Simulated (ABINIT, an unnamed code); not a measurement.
# CaS (Oldhamite): G0W0 on several meshes in ABINIT, part 2 of 2

How does the mesh move the gap of CaS (Oldhamite)?

ABINIT 10.8.3.22 (patched build); LDA and many-body steps on it, plane waves. Known limits of the many-body steps: not at the basis limit; coarse k mesh.

So far. Step 4 (4×4×4): The gap on the mesh goes from 2.14 eV to 4.15 eV, a correction of +2.01 eV. Step 5 (Empty states on the mesh, 6×6×6 mesh, 54 bands): On this mesh the gap is 2.141 eV.

The database entry behind the starting cell differs from later determinations by our own check (0.1 to 0.3 % short, probably kX units), so it need not match the best structure at ambient conditions.

### Step 6. Screening, 6×6×6 mesh, 50 bands, screening to 114.3 eV

This step: RPA screening on LDA, plane waves, norm-conserving pseudopotentials.

Input file run.abi:

```
acell 3*1.0 Angstrom
rprim 
  -0.000000000000 2.843000000000 2.843000000000
  2.843000000000 -0.000000000000 2.843000000000
  2.843000000000 2.843000000000 -0.000000000000
ntypat 2
znucl 20 16
natom 2
typat 1 2
xred 
  0.000000000000 0.000000000000 0.000000000000
  0.500000000000 0.500000000000 0.500000000000
pp_dirpath "pseudos"
pseudos "Ca.upf, S.upf"
ecut 30
ngkpt 6 6 6
nshiftk 1
shiftk 0 0 0
kptopt 1
chksymbreak 0
istwfk *1
occopt 1
irdwfk 1
optdriver 3
nband 50
ecuteps 4.2
inclvkb 2
awtr 1
symchi 1
indata_prefix "in"
outdata_prefix "out"
tmpdata_prefix "tmp"
```

Launch:

```
abinit run.abi > log
```

Numbers of over 12 decimals in the logs are rounded to 6 here.

Log:

```text
.Version 10.8.3.22 of ABINIT. v10.8.2 released Aug 2026.

 Symmetries : space group Fm -3 m (#225); Bravais cF (face-center cubic)
[... echo of the input left out ...]
== DATASET  1 ==================================================================
-   mpi_nproc: 1, omp_nthreads: -1 (-1 if OMP is not activated)

--- !DatasetInfo
iteration_state: {dtset: 1, }
dimensions: {natom: 2, nkpt: 16, mband: 50, nsppol: 1, nspinor: 1, nspden: 1, mpw: 2457, }
cutoff_energies: {ecut:  30.0, pawecutdg:  -1.0, }
electrons: {nelect:   1.60000000E+01, charge:   0.00000000E+00, occopt:   1.00000000E+00, tsmear:   1.00000000E-02, }

 SCREENING: Calculation of the susceptibility and dielectric matrices

 Based on a program developped by R.W. Godby, V. Olevano, G. Onida, and L. Reining.
 Incorporated in ABINIT by V. Olevano, G.-M. Rignanese, and M. Torrent.
.Using double precision arithmetic ; gwpc =  8

[... cell and pseudopotentials left out ...]
--------------------------------------------------------------------------------

 ==== K-mesh for the wavefunctions ====
 Number of points in the irreducible wedge :    16
[... list of points left out ...]
 Together with 48 symmetry operations and time-reversal symmetry
 yields   216 points in the full Brillouin Zone.

 ==== Q-mesh for the screening function ====
 Number of points in the irreducible wedge :    16
[... list of points left out ...]
 Together with 48 symmetry operations and time-reversal symmetry
 yields   216 points in the full Brillouin Zone.

 setmesh: FFT mesh size selected  =    25x   25x   25
          total number of points  =        15625

 vcoul_init : cutoff-mode = AUXILIARY_FUNCTION
 q-points for optical limit:   1
     1)      0.000010    0.000020    0.000030

- screening: taking advantage of time-reversal symmetry
- Maximum band index for partially occupied states nbvw = 8
- Remaining bands to be divided among processors   nbcw = 42
- Number of bands treated by each node ~42

 Number of electrons calculated from density =   16.0000; Expected =   16.0000
 average of density, n =  0.051590
 r_s =    1.6664
 omega_plasma =   21.9097 [eV]

 calculating chi0 at frequencies [eV] :
  1    0.000000E+00    0.000000E+00
  2    0.000000E+00    2.190973E+01

--------------------------------------------------------------------------------
  q-point number  1        q = ( 0.000000, 0.000000, 0.000000) [r.l.u.]
--------------------------------------------------------------------------------
[... chi0 elements left out ...]
 For q-point:  0.000010 0.000020 0.000030
  dielectric constant =   5.0079
  dielectric constant without local fields =   5.8690

  Average fulfillment of the sum rule on Im[epsilon] for q-point    1 :     57.56  [%]
[... wings left out ...]
  q-point number  2        q = ( 0.166667, 0.000000, 0.000000) [r.l.u.]
--------------------------------------------------------------------------------
[... chi0 elements left out ...]
  Average fulfillment of the sum rule on Im[epsilon] for q-point    2 :     74.91  [%]

 [... 14 further q-points ...]
```

This step gave:

* ε∞ with local fields, on this mesh, along the program's q direction: 5.008
* the same without local fields: 5.869
* plasma frequency: 21.91 eV
* plane waves in the screening matrix: 137

### Step 7. 6×6×6

This step: G0W0 on LDA, plane waves, norm-conserving pseudopotentials.

Edit run.abi of step 6 so:

```diff
@@ -23,8 +23,17 @@
 irdwfk 1
-optdriver 3
+optdriver 4
 nband 50
+gwcalctyp 0
+ecutsigx 30
+symsigma 1
+nkptgw 2
+kptgw 
+  0.0000000000 0.0000000000 0.0000000000
+  0.5000000000 0.5000000000 0.0000000000
+bdgw 
+  6 12
+  7 10
 ecuteps 4.2
-inclvkb 2
-awtr 1
-symchi 1
+irdscr 1
+ppmodel 1
 indata_prefix "in"
```

Launch:

```
abinit run.abi > log
```

Log:

```text
.Version 10.8.3.22 of ABINIT. v10.8.2 released Aug 2026.

 Symmetries : space group Fm -3 m (#225); Bravais cF (face-center cubic)
[... echo of the input left out ...]
== DATASET  1 ==================================================================
-   mpi_nproc: 1, omp_nthreads: -1 (-1 if OMP is not activated)

--- !DatasetInfo
iteration_state: {dtset: 1, }
dimensions: {natom: 2, nkpt: 16, mband: 50, nsppol: 1, nspinor: 1, nspden: 1, mpw: 2457, }
cutoff_energies: {ecut:  30.0, pawecutdg:  -1.0, }
electrons: {nelect:   1.60000000E+01, charge:   0.00000000E+00, occopt:   1.00000000E+00, tsmear:   1.00000000E-02, }

 SIGMA: Calculation of the GW corrections

 Based on a program developped by R.W. Godby, V. Olevano, G. Onida, and L. Reining.
 Incorporated in ABINIT by V. Olevano, G.-M. Rignanese, and M. Torrent.
.Using double precision arithmetic ; gwpc =  8

[... cell and pseudopotentials left out ...]
--------------------------------------------------------------------------------

 ==== K-mesh for the wavefunctions ====
 Number of points in the irreducible wedge :    16
[... list of points left out ...]
 Together with 48 symmetry operations and time-reversal symmetry
 yields   216 points in the full Brillouin Zone.

 ==== Q-mesh for screening function ====
 Number of points in the irreducible wedge :    16
[... list of points left out ...]
 Together with 48 symmetry operations and time-reversal symmetry
 yields   216 points in the full Brillouin Zone.

 vcoul_init : cutoff-mode = AUXILIARY_FUNCTION
 q-points for optical limit:   1
     1)      0.000010    0.000020    0.000030
 setmesh: FFT mesh size selected  =    40x   40x   40
          total number of points  =        64000

 Number of electrons calculated from density =   16.0000; Expected =   16.0000
[...]
number of omega for Sigma on real axis              0
 max omega for Sigma on real axis  [eV]           0.00
 zcut for avoiding poles [eV]                     0.10

 EPSILON^-1 parameters (SCR file):
 dimension of the eps^-1 matrix on file            137
 dimension of the eps^-1 matrix used               137
 number of plane-waves for wavefunctions          2421
 number of bands                                    50
 number of q-points in IBZ                          16
 number of frequencies                               2
 number of real frequencies                          1
 number of imag frequencies                          1

 matrix elements of self-energy operator (all in [eV])

 Perturbative Calculation

--- !SelfEnergy_ee
iteration_state: {dtset: 1, }
kpoint     : [   0.000,    0.000,    0.000, ]
spin       : 1
KS_gap     :    3.902
QP_gap     :    5.472
Delta_QP_KS:    1.570
data: !SigmaeeData |
     Band     E0 <VxcDFT>   SigX SigC(E0)      Z dSigC/dE  Sig(E)    E-E0       E
        6   4.004 -13.020 -16.075   2.070   0.783  -0.277 -13.791  -0.771   3.233
        7   4.004 -13.020 -16.075   2.070   0.783  -0.277 -13.791  -0.771   3.233
        8   4.004 -13.020 -16.075   2.070   0.783  -0.277 -13.791  -0.771   3.233
[...]
--- !SelfEnergy_ee
iteration_state: {dtset: 1, }
kpoint     : [   0.500,    0.500,    0.000, ]
spin       : 1
KS_gap     :    2.965
QP_gap     :    5.069
Delta_QP_KS:    2.104
data: !SigmaeeData |
     Band     E0 <VxcDFT>   SigX SigC(E0)      Z dSigC/dE  Sig(E)    E-E0       E
[...]
9   6.144 -10.503  -5.514  -3.463   0.819  -0.221  -9.253   1.250   7.395
       10   9.468 -15.088  -8.129  -4.118   0.803  -0.245 -12.807   2.282  11.749

== END DATASET(S) ==============================================================
================================================================================

 -outvars: echo values of variables after computation  --------
           etotal      0.0000000000E+00
            nband          50
             nkpt          16
          spgroup         225
 [... the other variables as echoed above ...]

 Calculation completed.
```

Numbers from this step:

```
G0W0 gap on the points computed              : 4.162 eV
starting gap on the mesh                     : 2.141 eV
k of the valence top                         : 0, 0, 0
k of the conduction bottom                   : 0.5, 0.5, 0
Z at the valence top                         : 0.783
Z at the conduction bottom                   : 0.819
least direct G0W0 gap on the computed points : 5.069 eV
```

Against G0W0 in ABINIT (4×4×4 mesh, 50 bands, screening to 114.3 eV, Godby-Needs plasmon pole), the gap moves by +0.016 eV.

### Step 8. The runs together

```
  run   mesh  bands  screening cutoff (eV)  DFT gap (eV)  gap on the mesh (eV)  direct (eV)  ε∞ used
4×4×4  4×4×4     50                  114.3         2.141                 4.146        5.050     5.42
6×6×6  6×6×6     50                  114.3         2.141                 4.162        5.069     5.01
```

### Step 9. Summary of results

| Property | Result |
| --- | --- |
| 4×4×4 | 4.146 eV |
| 6×6×6 | 4.162 eV |
| known limits | not at the basis limit; coarse k mesh |

In words: 6×6×6: +0.016 eV against 4×4×4. Bands and cutoff are finite, so the gap is not at the basis limit. The miss can reach some tenths of an eV and take either sign; the mesh is an error of its own. In the G0W0 runs levels were corrected at 2 k points alone, so a gap called «on the mesh» is the least over those, and an edge elsewhere would be missed. The 4×4×4 mesh is coarse for this cell, which bears on the long-range parts of exchange and screening.

[Paths, hosts, dates, memory and timing lines, banners, echoed tables and standing remarks are left out of the program output.]

[Logs are printed without paths, hosts, clocks, repeated set-up lines and the standing remarks that a program may print on its own settings, such as how far it seeks lower states.]

[Runs of the session that timed out or met a known fault of the program may be left out.]

[Hosts, paths, dates, database ids (printed as entryN), source tags and the programs' standing remarks are cut or masked in the printed files.]

[G0W0 gaps are taken among the corrected bands and points alone; a level outside them can change the order at an edge.]

[Where the unnamed code stands beside ABINIT at settings called matched, ABINIT's density can come from a denser mesh and the files from another edition; pairs whose starting gaps differed by over 0.03 eV were left out, so agreement reads better than it is.]
